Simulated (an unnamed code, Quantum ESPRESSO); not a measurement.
# Angle-resolved view of bilayer H-MoS2, part 3 of 5

Aim: the bands that angle-resolved photoemission would see on bilayer H-MoS2, and the vacuum level.

What experiments report for this system:
- Band energy, splitting of the two upper valence bands at Gamma (interlayer coupling of S pz): 720 meV (static ARPES, 80 eV photons; epitaxial bilayer on Ag(111); 70 K; Bilayer supported on metallic Ag(111), not freestanding). “Momentum-resolved linear dichroism in bilayer MoS2”, 2019, arxiv:1910.01848.
- Band energy, lower valence subband at Gamma, binding energy against Fermi level (approximate): 1.9 eV (ARPES; MBE-grown, nominal 1.4 ML, bilayer growth on graphene/Ir(111); 20 K; Mixed-thickness sample (1.4 ML total coverage); relative to the substrate-dependent Fermi level). “Narrow photoluminescence peak of epitaxial MoS2 on graphene/Ir(111)”, 2018, arxiv:1809.01886.
- Band energy, shift of valence band maximum towards Fermi level from monolayer to bilayer: 0.15 eV (spatially resolved valence-band photoemission (XPEEM); APCVD-grown islands on graphite; 20 K; Difference between two island locations on HOPG, from angle-integrated spectra relative to Fermi level; measurement temperature not shown in the passage). “Inter-Layer Coupling Induced Valence Band Edge Shift in Mono- to Few-Layer MoS2”, 2017, pmc:5233980.

The unnamed code and Quantum ESPRESSO 7.5; DFT, PBE, plane-wave PAW, default files, scalar-relativistic (the session's first sound run).

So far, gap on the k-mesh (eV): step 2 (the crystal that the slab is cut from) 0.953.

## 5. Quantum ESPRESSO: self-consistent run

This step: DFT, PBE, plane waves, ultrasoft GBRV pseudopotentials, scalar-relativistic (Quantum ESPRESSO 7.5).

The main run's cell is run in Quantum ESPRESSO, with other potentials, to see which digits hang on the program.

The input, scf.in:

```
&control
  calculation = 'scf'
  prefix = 'pes'
  outdir = './tmp'
  pseudo_dir = './pp'
  tprnfor = .true.
/
&system
  ibrav = 0
  nat = 6
  ntyp = 2
  ecutwfc = 40.0
  ecutrho = 200.0
  occupations = 'smearing'
  nbnd = 34
  smearing = 'fd'
  degauss = 0.00147
/
&electrons
  conv_thr = 6e-09
  mixing_beta = 0.3
  electron_maxstep = 120
  mixing_mode = 'local-TF'
/
ATOMIC_SPECIES
S 32.0600 s_pbe_v1.4.uspp.F.UPF
Mo 95.9500 mo_pbe_v1.uspp.F.UPF
CELL_PARAMETERS angstrom
 3.160000000 0.000000000 0.000000000
 -1.580000000 2.736640276 0.000000000
 0.000000000 0.000000000 24.231150000
ATOMIC_POSITIONS crystal
S 0.666666667 0.333333333 0.688259804
Mo 0.333333333 0.666666667 0.623671521
S 0.666666667 0.333333333 0.559243550
S -0.000000000 0.000000000 0.440704271
Mo 0.666666667 0.333333333 0.376197580
S -0.000000000 0.000000000 0.311669469
K_POINTS automatic
12 12 1 0 0 0
```

Run with:

```bash
$ OMP_NUM_THREADS=1 mpirun -n 8 pw.x -nk 8 -in scf.in > scf.out
```

Log:

```text
Program PWSCF v.7.5 starts

     This program is part of the open-source Quantum ESPRESSO suite
     for quantum simulation of materials; please cite
         "P. Giannozzi et al., J. Phys.:Condens. Matter 21 395502 (2009);
         "P. Giannozzi et al., J. Phys.:Condens. Matter 29 465901 (2017);
         "P. Giannozzi et al., J. Chem. Phys. 152 154105 (2020);
          URL
     in publications or presentations arising from this work. More details at

     Parallel version (MPI & OpenMP), running on       8 processor cores
     Number of MPI processes:                 8
     Threads/MPI process:                     1

     MPI processes distributed on     1 nodes
     97244 MiB available memory on the printing compute node when the environment starts

     Current dimensions of program PWSCF are:
     Max number of different atomic species (ntypx) = 10
     Max number of k-points (npk) =  40000
     Max angular momentum in pseudopotentials (lmaxx) =  4
     Message from routine setup:
     using ibrav=0 with symmetry is DISCOURAGED, use correct ibrav instead

     K-points division:     npool     =       8
     Subspace diagonalization in iterative solution of the eigenvalue problem:
     a serial algorithm will be used

     G-vector sticks info
     --------------------
     sticks:   dense  smooth     PW     G-vecs:    dense   smooth      PW
     Sum         499     385    121                67689    48005    8347

     Using Slab Decomposition

     bravais-lattice index     =            0
     lattice parameter (alat)  =       5.9715  a.u.
     unit-cell volume          =    1414.0847 (a.u.)^3
     number of atoms/cell      =            6
     number of atomic types    =            2
     number of electrons       =        52.00
     number of Kohn-Sham states=           34
     kinetic-energy cutoff     =      40.0000  Ry
     charge density cutoff     =     200.0000  Ry
     scf convergence threshold =      6.0E-09
     mixing beta               =       0.3000
     number of iterations used =            8  local-TF  mixing
     Exchange-correlation= SLA  PW   PBE  PBE
                           (   1   4   3   4   0   0   0)

     celldm(1)=   5.971535  celldm(2)=   0.000000  celldm(3)=   0.000000
     celldm(4)=   0.000000  celldm(5)=   0.000000  celldm(6)=   0.000000

     crystal axes: (cart. coord. in units of alat)
               a(1) = (   1.000000   0.000000   0.000000 )
               a(2) = (  -0.500000   0.866025   0.000000 )
               a(3) = (   0.000000   0.000000   7.668085 )

     reciprocal axes: (cart. coord. in units 2 pi/alat)
               b(1) = (  1.000000  0.577350 -0.000000 )
               b(2) = (  0.000000  1.154701  0.000000 )
               b(3) = (  0.000000 -0.000000  0.130411 )

     PseudoPot. # 1 for S  read from file:
     ./pp/s_pbe_v1.4.uspp.F.UPF
     Pseudo is Ultrasoft + core correction, Zval =  6.0
     Generated by new atomic code, or converted to UPF format
     Using radial grid of  907 points,  6 beta functions with:
                l(1) =   0
                l(2) =   0
                l(3) =   1
                l(4) =   1
                l(5) =   2
                l(6) =   2
     Q(r) pseudized with  8 coefficients,  rinner =    1.300   1.300   1.300
                                                       1.300   1.300

     PseudoPot. # 2 for Mo read from file:
     ./pp/mo_pbe_v1.uspp.F.UPF
     Pseudo is Ultrasoft + core correction, Zval = 14.0
     Generated by new atomic code, or converted to UPF format
     Using radial grid of  889 points,  6 beta functions with:
                l(1) =   0
                l(2) =   0
                l(3) =   1
                l(4) =   1
                l(5) =   2
                l(6) =   2
     Q(r) pseudized with  6 coefficients,  rinner =    1.000   1.000   1.000
                                                       1.000   1.000

     atomic species   valence    mass     pseudopotential
     S                 6.00    32.06000     S ( 1.00)
     Mo               14.00    95.95000     Mo( 1.00)

      6 Sym. Ops. (no inversion) found

   Cartesian axes

     site n.     atom                  positions (alat units)
         1        S      tau(   1) = (   0.5000000   0.2886751   5.2776350  )
         2        Mo     tau(   2) = (  -0.0000000   0.5773503   4.7823665  )
         3        S      tau(   3) = (   0.5000000   0.2886751   4.2883273  )
         4        S      tau(   4) = (   0.0000000   0.0000000   3.3793580  )
         5        Mo     tau(   5) = (   0.5000000   0.2886751   2.8847152  )
         6        S      tau(   6) = (   0.0000000   0.0000000   2.3899081  )

     number of k points=    19  Fermi-Dirac smearing, width (Ry)=  0.0015
                       cart. coord. in units 2pi/alat
        k(    1) = (   0.0000000   0.0000000   0.0000000), wk =   0.0138889
        k(    2) = (   0.0000000   0.0962250   0.0000000), wk =   0.0833333
        k(    3) = (   0.0000000   0.1924501   0.0000000), wk =   0.0833333
        k(    4) = (   0.0000000   0.2886751   0.0000000), wk =   0.0833333
        k(    5) = (   0.0000000   0.3849002   0.0000000), wk =   0.0833333
        k(    6) = (   0.0000000   0.4811252   0.0000000), wk =   0.0833333
        k(    7) = (   0.0000000  -0.5773503   0.0000000), wk =   0.0416667
        k(    8) = (   0.0833333   0.1443376   0.0000000), wk =   0.0833333
        k(    9) = (   0.0833333   0.2405626   0.0000000), wk =   0.1666667
        k(   10) = (   0.0833333   0.3367877   0.0000000), wk =   0.1666667
        k(   11) = (   0.0833333   0.4330127   0.0000000), wk =   0.1666667
        k(   12) = (   0.0833333   0.5292377   0.0000000), wk =   0.1666667
        k(   13) = (   0.1666667   0.2886751   0.0000000), wk =   0.0833333
        k(   14) = (   0.1666667   0.3849002   0.0000000), wk =   0.1666667
        k(   15) = (   0.1666667   0.4811252   0.0000000), wk =   0.1666667
        k(   16) = (   0.1666667   0.5773503   0.0000000), wk =   0.0833333
        k(   17) = (   0.2500000   0.4330127   0.0000000), wk =   0.0833333
        k(   18) = (   0.2500000   0.5292377   0.0000000), wk =   0.1666667
        k(   19) = (   0.3333333   0.5773503   0.0000000), wk =   0.0277778

     Dense  grid:    67689 G-vectors     FFT dimensions: (  27,  27, 216)

     Smooth grid:    48005 G-vectors     FFT dimensions: (  25,  25, 192)

     Initial potential from superposition of free atoms

     starting charge      51.9977, renormalised to      52.0000

[...]
total energy              =    -375.45735661 Ry
     estimated scf accuracy    <       0.00000055 Ry

     iteration # 16     ecut=    40.00 Ry     beta= 0.30
     Davidson diagonalization with overlap
     ethr =  1.06E-09,  avg # of iterations =  2.3

     negative rho (up, down):  2.786E-03 0.000E+00

     total energy              =    -375.45735630 Ry
     estimated scf accuracy    <       0.00000098 Ry

     iteration # 17     ecut=    40.00 Ry     beta= 0.30
     Davidson diagonalization with overlap
     ethr =  1.06E-09,  avg # of iterations =  2.3

     negative rho (up, down):  2.778E-03 0.000E+00

     total energy              =    -375.45735649 Ry
     estimated scf accuracy    <       0.00000034 Ry

     iteration # 18     ecut=    40.00 Ry     beta= 0.30
     Davidson diagonalization with overlap
     ethr =  6.46E-10,  avg # of iterations =  1.1

     negative rho (up, down):  2.738E-03 0.000E+00

     total energy              =    -375.45735644 Ry
     estimated scf accuracy    <       0.00000025 Ry

     iteration # 19     ecut=    40.00 Ry     beta= 0.30
     Davidson diagonalization with overlap
     ethr =  4.81E-10,  avg # of iterations =  2.0

     negative rho (up, down):  2.703E-03 0.000E+00

     total energy              =    -375.45735648 Ry
     estimated scf accuracy    <       0.00000008 Ry

     iteration # 20     ecut=    40.00 Ry     beta= 0.30
     Davidson diagonalization with overlap
     ethr =  1.49E-10,  avg # of iterations =  2.0

     negative rho (up, down):  2.712E-03 0.000E+00

     total energy              =    -375.45735647 Ry
     estimated scf accuracy    <       0.00000006 Ry

     iteration # 21     ecut=    40.00 Ry     beta= 0.30
     Davidson diagonalization with overlap
     ethr =  1.11E-10,  avg # of iterations =  2.0

     negative rho (up, down):  2.743E-03 0.000E+00

     total energy              =    -375.45735645 Ry
     estimated scf accuracy    <       0.00000003 Ry

     iteration # 22     ecut=    40.00 Ry     beta= 0.30
     Davidson diagonalization with overlap
     ethr =  6.43E-11,  avg # of iterations =  1.7

     negative rho (up, down):  2.746E-03 0.000E+00

     End of self-consistent calculation

          k = 0.0000 0.0000 0.0000 (  5949 PWs)   bands (ev):

   -58.5237 -58.4516 -32.6729 -32.6009 -32.4408 -32.4408 -32.3688 -32.3688
   -11.9220 -11.7141 -10.6360 -10.3375  -3.6748  -3.0280  -0.2630  -0.2630
    -0.1919  -0.1919  -0.0453   0.8562   0.8562   0.9307   0.9307   1.1406
     2.1344   2.9512   5.1256   5.1256   5.2207   5.2207   5.3873   5.3873
     5.4911   5.4911

          k = 0.0000 0.0962 0.0000 (  5973 PWs)   bands (ev):

   -58.5210 -58.4488 -32.6675 -32.5955 -32.4683 -32.4470 -32.3963 -32.3751
   -11.8163 -11.6092 -10.5874 -10.2976  -3.5568  -2.9114  -0.4982  -0.4266
    -0.3213  -0.1537  -0.0819   0.3616   0.6875   0.7642   1.0350   1.4694
     2.1155   2.7885   5.0216   5.0878   5.1419   5.2066   5.2477   5.3284
     5.3739   5.4441

          k = 0.0000 0.1925 0.0000 (  6005 PWs)   bands (ev):

   -58.5135 -58.4413 -32.6527 -32.5807 -32.5428 -32.4709 -32.4640 -32.3921
   -11.5148 -11.3113 -10.4490 -10.1848  -3.2554  -2.6271  -1.0409  -0.9726
    -0.8341  -0.3364   0.1477   0.2205   0.2971   0.3738   1.0602   1.5258
     1.9618   2.2910   4.6049   4.8449   4.9470   4.9866   5.1127   5.2491
     5.7235   5.8554

          k = 0.0000 0.2887 0.0000 (  6020 PWs)   bands (ev):

   -58.5032 -58.4311 -32.6432 -32.6324 -32.5713 -32.5604 -32.4871 -32.4152
   -11.0656 -10.8720 -10.2437 -10.0207  -2.9856  -2.4894  -1.5723  -1.4709
    -1.3262  -1.0363  -0.1540  -0.0676   0.5744   0.6585   0.8088   1.2487
     1.5759   1.7108   4.3858   4.6843   4.8102   4.8452   5.2690   5.6342
     6.1236   6.3047

          k = 0.0000 0.3849 0.0000 (  6018 PWs)   bands (ev):

[...]
6.3993   6.6372

          k = 0.0000 0.4811 0.0000 (  6026 PWs)   bands (ev):

[...]
6.5396   6.8210

          k = 0.0000-0.5774 0.0000 (  6028 PWs)   bands (ev):

[...]
6.5799   6.8773

          k = 0.0833 0.1443 0.0000 (  5998 PWs)   bands (ev):

[...]
5.6730   5.7706

          k = 0.0833 0.2406 0.0000 (  6016 PWs)   bands (ev):

[...]
6.1545   6.2484

          k = 0.0833 0.3368 0.0000 (  6033 PWs)   bands (ev):

[...]
6.5196   6.6140

          k = 0.0833 0.4330 0.0000 (  6036 PWs)   bands (ev):

[...]
6.6597   6.7476

          k = 0.0833 0.5292 0.0000 (  6061 PWs)   bands (ev):

[...]
6.5719   6.6923

          k = 0.1667 0.2887 0.0000 (  6018 PWs)   bands (ev):

[...]
6.6128   6.6728

          k = 0.1667 0.3849 0.0000 (  6051 PWs)   bands (ev):

[...]
6.8515   6.8946

          k = 0.1667 0.4811 0.0000 (  6076 PWs)   bands (ev):

[...]
6.8353   6.9632

          k = 0.1667 0.5774 0.0000 (  6074 PWs)   bands (ev):

[...]
6.7756   6.9580

          k = 0.2500 0.4330 0.0000 (  6086 PWs)   bands (ev):

[...]
7.0496   7.0985

          k = 0.2500 0.5292 0.0000 (  6083 PWs)   bands (ev):

   -58.4788 -58.4067 -32.7712 -32.6993 -32.6490 -32.5843 -32.5770 -32.5123
    -9.7305  -9.6445  -9.6081  -9.5409  -3.0179  -2.9566  -2.7610  -2.6342
    -1.6236  -1.4132  -1.0296  -0.8608  -0.7085  -0.5882   0.3045   0.4536
     2.1329   2.2210   4.3072   4.3994   5.3957   5.4583   5.7166   5.8894
     7.1519   7.2401

          k = 0.3333 0.5774 0.0000 (  6138 PWs)   bands (ev):

   -58.4775 -58.4053 -32.7413 -32.6956 -32.6694 -32.6237 -32.5816 -32.5096
    -9.6349  -9.5737  -9.5685  -9.4977  -3.1572  -3.0968  -2.3673  -2.2629
    -1.7997  -1.7809  -1.2496  -1.1970  -0.5793  -0.5160   0.1145   0.2817
     2.3283   2.4117   4.0844   4.1534   5.3457   5.3535   5.9874   6.0568
     7.3278   7.3518

     the Fermi energy is     3.4096 ev

!    total energy              =    -375.45735646 Ry
     estimated scf accuracy    <          2.7E-09 Ry
     smearing contrib. (-TS)   =      -0.00000000 Ry
     internal energy E=F+TS    =    -375.45735646 Ry

     The total energy is F=E-TS. E is the sum of the following terms:
     one-electron contribution =   -2591.19762095 Ry
     hartree contribution      =    1302.79267829 Ry
     xc contribution           =     -72.63967158 Ry
     ewald contribution        =     985.58725778 Ry

     convergence has been achieved in  22 iterations

     negative rho (up, down):  2.746E-03 0.000E+00

     Forces acting on atoms (cartesian axes, Ry/au):

     atom    1 type  1   force =     0.00000000    0.00000000    0.00421197
     atom    2 type  2   force =     0.00000000   -0.00000000    0.00317763
     atom    3 type  1   force =     0.00000000   -0.00000000    0.00144865
     atom    4 type  1   force =     0.00000000   -0.00000000   -0.00190377
     atom    5 type  2   force =     0.00000000    0.00000000   -0.00241583
     atom    6 type  1   force =     0.00000000   -0.00000000   -0.00451865

     Total force =     0.007734     Total SCF correction =     0.000253

     XML data file, charge density, pseudopotentials, collected wavefunctions

     Called by init_run:

     Called by electrons:

     Called by c_bands:

     Called by *egterg:

     Called by h_psi:

     General routines

     Parallel routines

=------------------------------------------------------------------------------=
   JOB DONE.
=------------------------------------------------------------------------------=
```

Hardware: 8 MPI ranks of AMD EPYC 7B13 (Zen 3), shared host.

Numbers from this step:

```
free energy       : -5108.3576 eV
Fermi energy      : 3.410 eV
gap on the k-mesh : 1.133 eV
```

## 6. Quantum ESPRESSO: planar potential

pp.x writes the bare plus Hartree potential and average.x takes its planar mean, whose flat part in the vacuum is the vacuum level.

The input, pp.in:

```
&inputpp
  prefix = 'pes'
  outdir = './tmp'
  filplot = 'v.dat'
  plot_num = 11
/
```

The input, average.in:

```
1
v.dat
1.0
400
3
3.779
```

Run with:

```bash
$ OMP_NUM_THREADS=1 pp.x -in pp.in > pp.out
$ OMP_NUM_THREADS=1 average.x < average.in > average.out
```

Log:

```text
[banner, memory and clock lines left out]
Program POST-PROC v.7.5 starts

          URL

     ./tmp/pes.save/

     IMPORTANT: XC functional enforced from input :
     Exchange-correlation= PBE
                           (   1   4   3   4   0   0   0)
     Any further DFT definition will be discarded
     Please, verify this is what you really want

     G-vector sticks info

     negative rho (up, down):  2.746E-03 0.000E+00

     Calling punch_plot, plot_num =  11
     Writing data to file  v.dat
     Message from routine chdens:
     namelist plot not found or invalid, exiting
```

From the Fermi level. The planar mean, electrostatic potential by z:

z (Å), planar mean, electrostatic potential (eV) and a bar from the least value:
```
      0.0        4.9 ##############################
      0.5        4.9 ##############################
      1.0        4.9 ##############################
      1.5        4.9 ##############################
      2.0        4.9 ##############################
      2.5        4.9 ##############################
      3.0        4.9 ##############################
      3.5        4.9 ##############################
      4.0        4.9 ##############################
      4.5        4.9 ##############################
      5.0        4.9 ##############################
      5.5        4.8 ##############################
      6.0        4.5 ##############################
      6.5        3.0 ############################
      7.0       -4.0 ######################
      7.5      -14.3 ############
      8.0       -9.4 #################
      8.5      -10.8 ###############
      9.0      -27.5 
      9.5      -19.1 ########
     10.0       -6.8 ###################
     10.5      -13.7 #############
     11.0      -10.0 ################
     11.5        0.9 ##########################
     12.0        3.7 #############################
     12.5        2.8 ############################
     13.0       -4.0 ######################
     13.5      -14.3 ############
     14.0       -9.3 #################
     14.5      -10.9 ###############
     15.0      -27.4 
     15.5      -18.9 ########
     16.0       -6.7 ###################
     16.5      -13.6 #############
     17.0       -9.9 ################
     17.5        1.1 ##########################
     18.0        4.1 #############################
     18.5        4.8 ##############################
     19.0        4.9 ##############################
     19.5        4.9 ##############################
     20.0        4.9 ##############################
     20.5        4.9 ##############################
     21.0        4.9 ##############################
     21.5        4.9 ##############################
     22.0        4.9 ##############################
     22.5        4.9 ##############################
     23.0        4.9 ##############################
     23.5        4.9 ##############################
     24.0        4.9 ##############################
```

[end of part 3 of 5]

[Logs are printed without paths, hosts, clocks, repeated set-up lines and the standing remarks that a program may print on its own settings, such as how far it seeks lower states.]

[Hosts, paths, dates, database ids (printed as entryN), source tags and the programs' standing remarks are cut or masked in the printed files.]

[Maps of the electrostatic potential energy from the unnamed code leave out the sawtooth potential of an applied field or a dipole correction, so their vacuum need not be flat; work functions include it.]
